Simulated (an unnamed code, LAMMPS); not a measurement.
# A frame of liquid (Cs,Na,Li)Cl from 1200 K, run at 600 K (74 atoms) in motion

How do the atoms of a frame of liquid (Cs,Na,Li)Cl from 1200 K, run at 600 K (74 atoms) move, and what local order do they keep?

Main program and level: unnamed code; Kohn-Sham DFT, PBE, PAW (set soft_2), plane waves.

### 1. Starting point

The cell holds 74 atoms: 16 Cs, 5 Na, 16 Li and 37 Cl. Cell: a = 13.948 Å, b = 13.948 Å, c = 13.948 Å, α = 90.0°, β = 90.0°, γ = 90.0°. 74 atoms (16 Cs, 5 Na, 16 Li, 37 Cl) placed at random at 2.24 g/cm³, melted at 1800 K for 10 ps at fixed volume with the Lennard-Jones and Coulomb ion parameters for SPC/E (Joung and Cheatham, J. Phys. Chem. B 112, 9020 (2008)), full charges. Snapshot at the end of a hold of 20 ps at 1200 K and fixed volume.

Limits known from the start: The starting topology of bonds comes from the classical model, and needn't be the one that DFT or experiment would give. The cell was made at 1200 K but the dynamics is set to 600 K: the trajectory isn't one at 1200 K. The ion parameters were fitted for water, not for melts, so the starting structure of this cell may lie well off the real melt's. Only the Γ point is sampled, in a cell whose shortest periodic width is 14 Å. The levels lack spin–orbit coupling, which is large for the heavy elements here.

### 2. How the cell was made

A classical potential makes the cell.

This step: classical MD, Lennard-Jones and Coulomb ion parameters for SPC/E (Joung and Cheatham, J. Phys. Chem. B 112, 9020 (2008)), full charges (LAMMPS 22 Jul 2025 - Update 4).

in.lmp reads:

```
# melt-quench of Cs16Na5Li16Cl37
units metal
atom_style charge
boundary p p p
region box block 0 13.9485 0 13.9485 0 13.9485
create_box 4 box
mass 1 132.9055   # Cs
mass 2 22.9898   # Na
mass 3 6.9400   # Li
mass 4 35.4500   # Cl
create_atoms 1 random 16 406691 NULL overlap 2.2 maxtry 2000
create_atoms 2 random 5 406698 NULL overlap 2.2 maxtry 2000
create_atoms 3 random 16 406705 NULL overlap 2.2 maxtry 2000
create_atoms 4 random 37 406712 NULL overlap 2.2 maxtry 2000
pair_style lj/cut/coul/long 9.0
pair_modify mix arithmetic tail yes
pair_coeff 1 1 0.003897 3.6010   # Cs
pair_coeff 2 2 0.015292 2.1595   # Na
pair_coeff 3 3 0.014602 1.4094   # Li
pair_coeff 4 4 0.000554 4.8305   # Cl
set type 1 charge 1
set type 2 charge 1
set type 3 charge 1
set type 4 charge -1
kspace_style pppm 1.0e-4
neigh_modify delay 0 every 1 check yes
thermo_style custom step time temp pe press density
thermo_modify norm yes
timestep 0.002
thermo 100
min_style cg
minimize 1e-4 1e-4 200 2000
reset_timestep 0
velocity all create 1800 406692 mom yes dist gaussian
# [... 14 lines left out ...]
compute msd all msd com yes
thermo 2500
fix md all nvt temp 1200 1200 0.2
run 10000 post no
print "== T1200: mean square displacement over the hold $(c_msd[4]:%.2f) A^2"
unfix md
uncompute msd
write_dump all custom T1200.dump id type xs ys zs modify sort id
```

Run with:

```console
lmp -in in.lmp -log none -nocite
```

Numbers of over 12 decimals in the logs are rounded to 6 here.

Output:

```text
LAMMPS (22 Jul 2025 - Update 4)
Created orthogonal box = (0 0 0) to (13.9485 13.9485 13.9485)
Created 16 atoms
Created 5 atoms
Created 16 atoms
Created 37 atoms
PPPM initialization ...
  G vector (1/distance) = 0.31344214
  grid = 10 10 10
  estimated relative force accuracy = 5.4466957e-05
   Step          Time           Temp          PotEng         Press         Density
         0   0              0              2.0537428      582836.52      2.2420075
       100   0.2            0             -3.8745509     -3967.5154      2.2420075
       106   0.212          0             -3.8809236     -4513.9954      2.2420075
[... 21 lines left out ...]
5000 steps with 74 atoms
   Step          Time           Temp          PotEng         Press         Density
[... 5 lines left out ...]
2500 steps with 74 atoms
   Step          Time           Temp          PotEng         Press         Density
[... 2 lines left out ...]
     12500   25             1258.3105     -3.7268011      4875.974       2.2420075
     15000   30             1395.0334     -3.7399216      5883.8216      2.2420075
     17500   35             1325.2812     -3.734839       6320.5888      2.2420075
     18500   37             1247.7194     -3.7318281      1797.412       2.2420075
10000 steps with 74 atoms
== T1200: mean square displacement over the hold 37.93 A^2
```

### 3. Dynamics started at 600 K

A Nosé–Hoover thermostat steers the temperature while disturbing the dynamics little. The time step is 1.0 fs.

input.yaml reads:

```yaml
crystal:
  lattice:
    - [13.9485, 0.0, 0.0]
    - [0.0, 13.9485, 0.0]
    - [0.0, 0.0, 13.9485]
  atoms:
    - { symbol: Cs, position: [0.45058, 0.45476, 0.79623] }
    - { symbol: Cs, position: [0.8552, 0.83726, 0.92148] }
    - { symbol: Cs, position: [0.76325, 0.06308, 0.43045] }
    - { symbol: Cs, position: [0.59922, 0.10761, 0.86953] }
    - { symbol: Cs, position: [0.99087, 0.13974, 0.99265] }
    - { symbol: Cs, position: [0.51913, 0.19794, 0.25631] }
    - { symbol: Cs, position: [0.19624, 0.59072, 0.93578] }
    - { symbol: Cs, position: [0.56055, 0.62216, 0.05295] }
    - { symbol: Cs, position: [0.05007, 0.64572, 0.547] }
    - { symbol: Cs, position: [0.99326, 0.89314, 0.25302] }
    - { symbol: Cs, position: [0.65413, 0.66327, 0.68355] }
    - { symbol: Cs, position: [0.77874, 0.64209, 0.39528] }
    - { symbol: Cs, position: [0.57921, 0.37105, 0.50367] }
    - { symbol: Cs, position: [0.84376, 0.4678, 0.94784] }
    - { symbol: Cs, position: [0.22189, 0.32286, 0.11368] }
    - { symbol: Cs, position: [0.06319, 0.94838, 0.55576] }
    - { symbol: Na, position: [0.53058, 0.81912, 0.39096] }
    - { symbol: Na, position: [0.89395, 0.49514, 0.19899] }
    - { symbol: Na, position: [0.80361, 0.31289, 0.66838] }
    - { symbol: Na, position: [0.27224, 0.85102, 0.75825] }
    - { symbol: Na, position: [0.24454, 0.2303, 0.65473] }
    - { symbol: Li, position: [0.87715, 0.19468, 0.25149] }
    - { symbol: Li, position: [0.51464, 0.8427, 0.88775] }
    - { symbol: Li, position: [0.03358, 0.36804, 0.75564] }
    - { symbol: Li, position: [0.36773, 0.0972, 0.38518] }
    - { symbol: Li, position: [0.30973, 0.05803, 0.98902] }
    - { symbol: Li, position: [0.23716, 0.69032, 0.28128] }
    - { symbol: Li, position: [0.74561, 0.90752, 0.67375] }
    - { symbol: Li, position: [0.1658, 0.8927, 0.04142] }
    - { symbol: Li, position: [0.70354, 0.87642, 0.18893] }
    - { symbol: Li, position: [0.54307, 0.02344, 0.61523] }
    - { symbol: Li, position: [0.15604, 0.13096, 0.30416] }
    - { symbol: Li, position: [0.23933, 0.40387, 0.45422] }
    - { symbol: Li, position: [0.43231, 0.85102, 0.14889] }
    - { symbol: Li, position: [0.98483, 0.35334, 0.39604] }
    - { symbol: Li, position: [0.4371, 0.56259, 0.29022] }
    - { symbol: Li, position: [0.2926, 0.72416, 0.51969] }
    - { symbol: Cl, position: [0.00259, 0.5213, 0.81354] }
    - { symbol: Cl, position: [0.3612, 0.37847, 0.58765] }
    - { symbol: Cl, position: [0.27968, 0.23962, 0.33436] }
    - { symbol: Cl, position: [0.80991, 0.31016, 0.13423] }
    - { symbol: Cl, position: [0.3743, 0.7046, 0.19394] }
    - { symbol: Cl, position: [0.74953, 0.84248, 0.34265] }
    - { symbol: Cl, position: [0.11462, 0.7377, 0.13641] }
    - { symbol: Cl, position: [0.40535, 0.9584, 0.28485] }
    - { symbol: Cl, position: [0.39993, 0.17654, 0.06346] }
    - { symbol: Cl, position: [0.34462, 0.88509, 0.97164] }
    - { symbol: Cl, position: [0.81464, 0.28901, 0.4149] }
    - { symbol: Cl, position: [0.16765, 0.29786, 0.81389] }
    - { symbol: Cl, position: [0.48679, 0.64483, 0.45832] }
    - { symbol: Cl, position: [0.58523, 0.8531, 0.0799] }
    - { symbol: Cl, position: [0.65755, 0.44763, 0.66692] }
    - { symbol: Cl, position: [0.42354, 0.03501, 0.75776] }
    - { symbol: Cl, position: [0.49342, 0.68071, 0.84624] }
    - { symbol: Cl, position: [0.27329, 0.54135, 0.35525] }
    - { symbol: Cl, position: [0.38485, 0.46509, 0.03899] }
    - { symbol: Cl, position: [0.55997, 0.86852, 0.58102] }
    - { symbol: Cl, position: [0.08212, 0.9551, 0.88428] }
    - { symbol: Cl, position: [0.24148, 0.0542, 0.50683] }
    - { symbol: Cl, position: [0.89448, 0.2835, 0.8269] }
    - { symbol: Cl, position: [0.6639, 0.86133, 0.81268] }
    - { symbol: Cl, position: [0.03897, 0.2804, 0.2294] }
    - { symbol: Cl, position: [0.5504, 0.12914, 0.45757] }
    - { symbol: Cl, position: [0.62822, 0.55918, 0.27112] }
    - { symbol: Cl, position: [0.71579, 0.09472, 0.67024] }
    - { symbol: Cl, position: [0.98016, 0.07527, 0.38156] }
    - { symbol: Cl, position: [0.15907, 0.81028, 0.41229] }
    - { symbol: Cl, position: [0.05289, 0.35267, 0.56621] }
    - { symbol: Cl, position: [0.84342, 0.63526, 0.0812] }
    - { symbol: Cl, position: [0.22857, 0.67776, 0.68146] }
    - { symbol: Cl, position: [0.86558, 0.77011, 0.61798] }
    - { symbol: Cl, position: [0.16158, 0.07123, 0.13648] }
    - { symbol: Cl, position: [0.97616, 0.51662, 0.37899] }
    - { symbol: Cl, position: [0.79793, 0.01794, 0.12751] }
kpoints:
  mp_grid: { grid: [1, 1, 1] }
hamiltonian:
  xc: pbe
scf:
  occupations: { method: fixed }
output:
  forces: true
  stress: true
md:
  timestep: 1.0
  n_steps: 110
  ensemble: nvt_nose_hoover
  temperature: 600
  initial_velocities: maxwell_boltzmann
  seed: 8335
```

Run with:

```console
dft run input.yaml --threads 4 --pin off --max-ram 8192MiB --backend cpu --events-out ev --progress --plain --runs-dir out
```

Output:

```text
Warning: md: disabling space-group detection — thermal motion breaks the input geometry's symmetry, so no spatial operation reduces the k-mesh or symmetrises the density; time reversal is kept, so that k and −k are solved as one point where they differ and the mesh holds both, and exact exchange and, on two spinor components, a DFT+U term hold to it where the run has them: [...]
Warning: output.stress: scf.convergence.dr2_threshold = 7.4e-8 eV (the default of an md: trajectory) is looser than the 7.4e-9 eV advised for a printed stress (1e-10 eV for each atom of the cell: 74). What an SCF threshold leaves in a stress goes as its square root, and in the free energy as the threshold itself, and one threshold admits the most on a small cell: [...]
Engine: dft, x86_64-unknown-linux-gnu
Pseudopotentials: kind: paw
Pseudopotential: Cs, paw, valence charge 9, recommended cutoff 420 eV (normal), Cs.paw
Pseudopotential: Na, paw, valence charge 9, recommended cutoff 420 eV (normal), Na.paw
Pseudopotential: Li, paw, valence charge 3, recommended cutoff 420 eV (normal), Li.paw
Pseudopotential: Cl, paw, valence charge 7, recommended cutoff 420 eV (normal), Cl.paw
[... 5 lines on functional and potentials left out ...]
Crystal: 74 atoms, lattice volume = 2713.829 Å³
Basis set: ecut = 420 eV, 52923 PW (Γ), exchange–correlation on 192×192×192 points (8 copies of the dense FFT grid, shifted against one another)
Bands: 322, of which v1, the nominal top of the filled ones, is band 248 counted from 1 (247 counted from 0)
Symmetry: 1 space group operations
k-points: 1
[... 9 lines on functional and potentials left out ...]
Initial density: superposition of atomic densities (neutral atoms: chi_scale 0, normalization atom), corrected by the library's trained network
Initial wavefunctions: pseudopotential atomic-orbital guess
Functional: x = pbe(κ = 0.804, μ = 0.219515), c = pbe(β = 0.066725)
SCF iter   1: F=—  HF=-141506.279244 eV  |F-HF|=—  |Δ(HF+E_count)|=         —  Δρ=7.62e-4  dr2=5.42e-2  ethr=1.77e-3  ⟨swp⟩=7.0  Hψ=919  notcnv=0  defer=72
preconditioner: auto → Resta (q_TF=auto, 2.055 Å⁻¹)  ε∞=2.6  [insulator: Δε(μ)=3.509 eV  Ē_g=11.196 eV  n_scr=388 (ndim 8)  ℏωp=14.1 eV  f_vac=0.199  ε∞_Penn≈2.6]
SCF iter   2: F=—  HF=-141506.273181 eV  |F-HF|=—  |Δ(HF+E_count)|=   6.06e-3  Δρ=3.47e-4  dr2=1.06e-2  ethr=1.09e-5  ⟨swp⟩=3.0  Hψ=531  notcnv=0  defer=72
SCF iter   3: F=—  HF=-141506.272408 eV  |F-HF|=—  |Δ(HF+E_count)|=   7.73e-4  Δρ=1.36e-4  dr2=1.73e-3  ethr=2.13e-6  ⟨swp⟩=3.0  Hψ=470  notcnv=0  defer=72
SCF iter   4: F=—  HF=-141506.272428 eV  |F-HF|=—  |Δ(HF+E_count)|=   1.99e-5  Δρ=4.43e-5  dr2=1.08e-4  ethr=3.48e-7  ⟨swp⟩=2.0  Hψ=410  notcnv=0  defer=72
SCF iter   5: F=—  HF=-141506.272385 eV  |F-HF|=—  |Δ(HF+E_count)|=   4.33e-5  Δρ=1.43e-5  dr2=1.06e-5  ethr=2.19e-8  ⟨swp⟩=2.0  Hψ=479  notcnv=0  defer=72
SCF iter   6: F=—  HF=-141506.274187 eV  |F-HF|=—  |Δ(HF+E_count)|=   1.80e-3  Δρ=4.05e-6  dr2=5.82e-7  ethr=2.14e-9  ⟨swp⟩=2.0  Hψ=569  notcnv=0  defer=72
SCF iter   7: F=-141506.274188 eV  HF=-141506.274188 eV  |F-HF|=2.61e-8  |Δ(HF+E_count)|=   4.43e-7  Δρ=1.24e-6  dr2=5.48e-8  ethr=1.49e-11  ⟨swp⟩=4.0  Hψ=1046  notcnv=0
SCF 1 converged in 7 iterations: F = -141506.274188 eV  dr2 = 5.48e-8
  greatest PAW one-centre occupation: 1.000 electrons in one spin orbital (limit 2), on the Li atom at site 29 (counted from 0), in its partial waves of l = 0
md step     0: t =     0.00 fs  T =   600.0 K  F+E_penalty+E_count = -141506.27418757 eV  E_kin = 5.661588 eV  conserved = -141500.61259962 eV  P_inst = 0.4196 GPa  (7 SCF iters)
[...]
md step     1: t =     1.00 fs  T =   600.2 K  F+E_penalty+E_count = -141506.27643224 eV  E_kin = 5.663828 eV  conserved = -141500.61260427 eV  P_inst = 0.4181 GPa  (6 SCF iters)
[...]
md step     2: t =     2.00 fs  T =   600.9 K  F+E_penalty+E_count = -141506.28245934 eV  E_kin = 5.669848 eV  conserved = -141500.61261022 eV  P_inst = 0.4167 GPa  (6 SCF iters)
md step     3: t =     3.00 fs  T =   601.9 K  F+E_penalty+E_count = -141506.29216123 eV  E_kin = 5.679540 eV  conserved = -141500.61261846 eV  P_inst = 0.4155 GPa  (6 SCF iters)
md step     4: t =     4.00 fs  T =   603.3 K  F+E_penalty+E_count = -141506.30540370 eV  E_kin = 5.692766 eV  conserved = -141500.61262892 eV  P_inst = 0.4145 GPa  (6 SCF iters)
md step     5: t =     5.00 fs  T =   605.1 K  F+E_penalty+E_count = -141506.32202721 eV  E_kin = 5.709365 eV  conserved = -141500.61264045 eV  P_inst = 0.4137 GPa  (3 SCF iters)
md step     6: t =     6.00 fs  T =   607.2 K  F+E_penalty+E_count = -141506.34184752 eV  E_kin = 5.729153 eV  conserved = -141500.61265048 eV  P_inst = 0.4130 GPa  (2 SCF iters)
md step     7: t =     7.00 fs  T =   609.6 K  F+E_penalty+E_count = -141506.36465560 eV  E_kin = 5.751912 eV  conserved = -141500.61266414 eV  P_inst = 0.4126 GPa  (3 SCF iters)
md step     8: t =     8.00 fs  T =   612.3 K  F+E_penalty+E_count = -141506.39021619 eV  E_kin = 5.777399 eV  conserved = -141500.61268250 eV  P_inst = 0.4124 GPa  (2 SCF iters)
md step     9: t =     9.00 fs  T =   615.2 K  F+E_penalty+E_count = -141506.41826574 eV  E_kin = 5.805354 eV  conserved = -141500.61269876 eV  P_inst = 0.4124 GPa  (2 SCF iters)
md step    10: t =    10.00 fs  T =   618.4 K  F+E_penalty+E_count = -141506.44850888 eV  E_kin = 5.835468 eV  conserved = -141500.61271888 eV  P_inst = 0.4126 GPa  (6 SCF iters)
md step    11: t =    11.00 fs  T =   621.8 K  F+E_penalty+E_count = -141506.48061445 eV  E_kin = 5.867400 eV  conserved = -141500.61274661 eV  P_inst = 0.4130 GPa  (3 SCF iters)
md step    12: t =    12.00 fs  T =   625.3 K  F+E_penalty+E_count = -141506.51421319 eV  E_kin = 5.900783 eV  conserved = -141500.61277290 eV  P_inst = 0.4137 GPa  (2 SCF iters)
md step    13: t =    13.00 fs  T =   629.0 K  F+E_penalty+E_count = -141506.54889637 eV  E_kin = 5.935196 eV  conserved = -141500.61280206 eV  P_inst = 0.4147 GPa  (3 SCF iters)
md step    14: t =    14.00 fs  T =   632.7 K  F+E_penalty+E_count = -141506.58421750 eV  E_kin = 5.970182 eV  conserved = -141500.61283737 eV  P_inst = 0.4158 GPa  (2 SCF iters)
md step    15: t =    15.00 fs  T =   636.4 K  F+E_penalty+E_count = -141506.61969978 eV  E_kin = 6.005259 eV  conserved = -141500.61287468 eV  P_inst = 0.4173 GPa  (3 SCF iters)
md step    16: t =    16.00 fs  T =   640.1 K  F+E_penalty+E_count = -141506.65484905 eV  E_kin = 6.039926 eV  conserved = -141500.61291357 eV  P_inst = 0.4190 GPa  (2 SCF iters)
md step    17: t =    17.00 fs  T =   643.7 K  F+E_penalty+E_count = -141506.68917500 eV  E_kin = 6.073686 eV  conserved = -141500.61295125 eV  P_inst = 0.4209 GPa  (3 SCF iters)
md step    18: t =    18.00 fs  T =   647.1 K  F+E_penalty+E_count = -141506.72222025 eV  E_kin = 6.106077 eV  conserved = -141500.61298555 eV  P_inst = 0.4231 GPa  (2 SCF iters)
md step    19: t =    19.00 fs  T =   650.4 K  F+E_penalty+E_count = -141506.75359771 eV  E_kin = 6.136707 eV  conserved = -141500.61301236 eV  P_inst = 0.4254 GPa  (2 SCF iters)
md step    20: t =    20.00 fs  T =   653.4 K  F+E_penalty+E_count = -141506.78303462 eV  E_kin = 6.165298 eV  conserved = -141500.61302930 eV  P_inst = 0.4279 GPa  (6 SCF iters)
md step    21: t =    21.00 fs  T =   656.2 K  F+E_penalty+E_count = -141506.81042074 eV  E_kin = 6.191735 eV  conserved = -141500.61303395 eV  P_inst = 0.4305 GPa  (3 SCF iters)
md step    22: t =    22.00 fs  T =   658.8 K  F+E_penalty+E_count = -141506.83585684 eV  E_kin = 6.216117 eV  conserved = -141500.61302174 eV  P_inst = 0.4331 GPa  (3 SCF iters)
md step    23: t =    23.00 fs  T =   661.2 K  F+E_penalty+E_count = -141506.85969708 eV  E_kin = 6.238795 eV  conserved = -141500.61298904 eV  P_inst = 0.4356 GPa  (2 SCF iters)
[...]
md step   103: t =   103.00 fs  T =   673.1 K  F+E_penalty+E_count = -141508.37697454 eV  E_kin = 6.351812 eV  conserved = -141500.61284526 eV  P_inst = 0.2890 GPa  (3 SCF iters)
md step   104: t =   104.00 fs  T =   662.4 K  F+E_penalty+E_count = -141508.29871350 eV  E_kin = 6.250529 eV  conserved = -141500.61271270 eV  P_inst = 0.3014 GPa  (2 SCF iters)
md step   105: t =   105.00 fs  T =   652.7 K  F+E_penalty+E_count = -141508.22893739 eV  E_kin = 6.158493 eV  conserved = -141500.61260143 eV  P_inst = 0.3132 GPa  (3 SCF iters)
md step   106: t =   106.00 fs  T =   644.1 K  F+E_penalty+E_count = -141508.16948521 eV  E_kin = 6.077507 eV  conserved = -141500.61252226 eV  P_inst = 0.3240 GPa  (2 SCF iters)
md step   107: t =   107.00 fs  T =   636.8 K  F+E_penalty+E_count = -141508.12170954 eV  E_kin = 6.008886 eV  conserved = -141500.61247955 eV  P_inst = 0.3338 GPa  (3 SCF iters)
md step   108: t =   108.00 fs  T =   630.9 K  F+E_penalty+E_count = -141508.08638439 eV  E_kin = 5.953365 eV  conserved = -141500.61247421 eV  P_inst = 0.3423 GPa  (2 SCF iters)
md step   109: t =   109.00 fs  T =   626.4 K  F+E_penalty+E_count = -141508.06365791 eV  E_kin = 5.911047 eV  conserved = -141500.61250686 eV  P_inst = 0.3496 GPa  (2 SCF iters)
[...]
md step   110: t =   110.00 fs  T =   623.3 K  F+E_penalty+E_count = -141508.05305563 eV  E_kin = 5.881417 eV  conserved = -141500.61257487 eV  P_inst = 0.3556 GPa  (6 SCF iters)
SCF converged after 6 iterations
Free energy (F): -141508.053056 eV
Harris-Foulkes:  -141508.053056 eV  (|F-HF|=9.63e-9)
Internal energy: -141508.053056 eV  (E = F + TS)
E sigma→0 (E₀):  -141508.053056 eV
Fermi energy:    0.501072 eV
--- Per-component energies (eV) ---
  E_band       = -4878.798781
  E_kinetic    = 9209.065975
  E_local      = -29458.415711  (includes V_loc(G=0)·N_el)
  E_nonlocal   = 1580.078485
  E_hartree    = 10724.202805
  E_xc         = -7142.167104
  E_vxc        = -7037.564981  (∫ρ·V_xc dr)
  E_paw        = -107115.481952  (= ΣΔE_a)
  E_vpaw       = -620.373376  (= ΣTr[D̂ρ^β])
  E_aug_tail   = 0.003368  (compensation charges beyond the density's cutoff)
  E_ewald      = -19305.338921
  E_smearing   = -0.000000  (= −TS)
  E_closure    = -0.000000  (closes the sum)
  Σ components = -141508.053056   (vs F -141508.053056, Δ=0.00e0)
--- Forces (eV/Å), atoms counted from 1 ---
  atom   1  Cs     0.09368541    -0.15732570    -0.63370099
  atom   2  Cs    -0.23025709    -0.05645123    -0.01692648
  atom   3  Cs    -0.05823811    -0.00625752     0.10859743
  atom   4  Cs     0.35909329    -0.02890779    -0.33602856
  atom   5  Cs    -0.02265069    -0.11620672    -0.02139213
  atom   6  Cs     0.20993575    -0.16896132    -0.01572629
  atom   7  Cs     0.07754099     0.32366151    -0.15381399
  atom   8  Cs     0.12930889     0.30429542     0.10921782
  atom   9  Cs    -0.01335332    -0.20137547     0.12751393
  atom  10  Cs     0.25561053     0.07427547    -0.23858559
  atom  11  Cs    -0.27356569     0.14289378    -0.10741586
  atom  12  Cs    -0.68619662     0.38770758    -0.09486942
  atom  13  Cs    -0.01481263     0.08833367     0.57435052
  atom  14  Cs    -0.01767488    -0.07857508    -0.61817599
[...]
atom  73  Cl    -0.10697049     0.45300037     0.17579469
  atom  74  Cl     0.58293618     0.48358373    -0.26896863
  max |Σ_I F_I| component: 4.43e-5 eV/Å
--- Stress (GPa, compression-positive) ---
       -0.137835      -0.011656       0.178657
       -0.011655       0.363941       0.134711
        0.178657       0.134711       0.136726
  P = ⅓ Tr σ = 0.1209 GPa (1.209 kbar)
--- MD trajectory: 110 steps, t = 0.0 → 110.0 fs ---
  final state: T = 623.3 K   F+E_penalty+E_count = -141508.05305563 eV   E_kin = 5.881417 eV
  conserved energy: peak-to-peak 1.348e-3 eV (1.822e-5 eV/atom) over 110.0 fs
```

Elapsed: 12 min, on 4 threads of Intel Xeon Platinum 8488C (Sapphire Rapids), shared host; peak memory 2.9 GiB.

Reading the cycles: dr2 is the Hartree energy of the density residual (eV), the measure of convergence; HF is the Harris–Foulkes estimate of the energy, which meets the free energy F at convergence.

The program notes that the SCF threshold is loose for the stress and it switched symmetry off.

(Part 1 of 2 ends here.)

[Logs are printed without paths, hosts, clocks, repeated set-up lines and the standing remarks that a program may print on its own settings, such as how far it seeks lower states.]

[Hosts, paths, dates, database ids (printed as entryN), source tags and the programs' standing remarks are cut or masked in the printed files.]
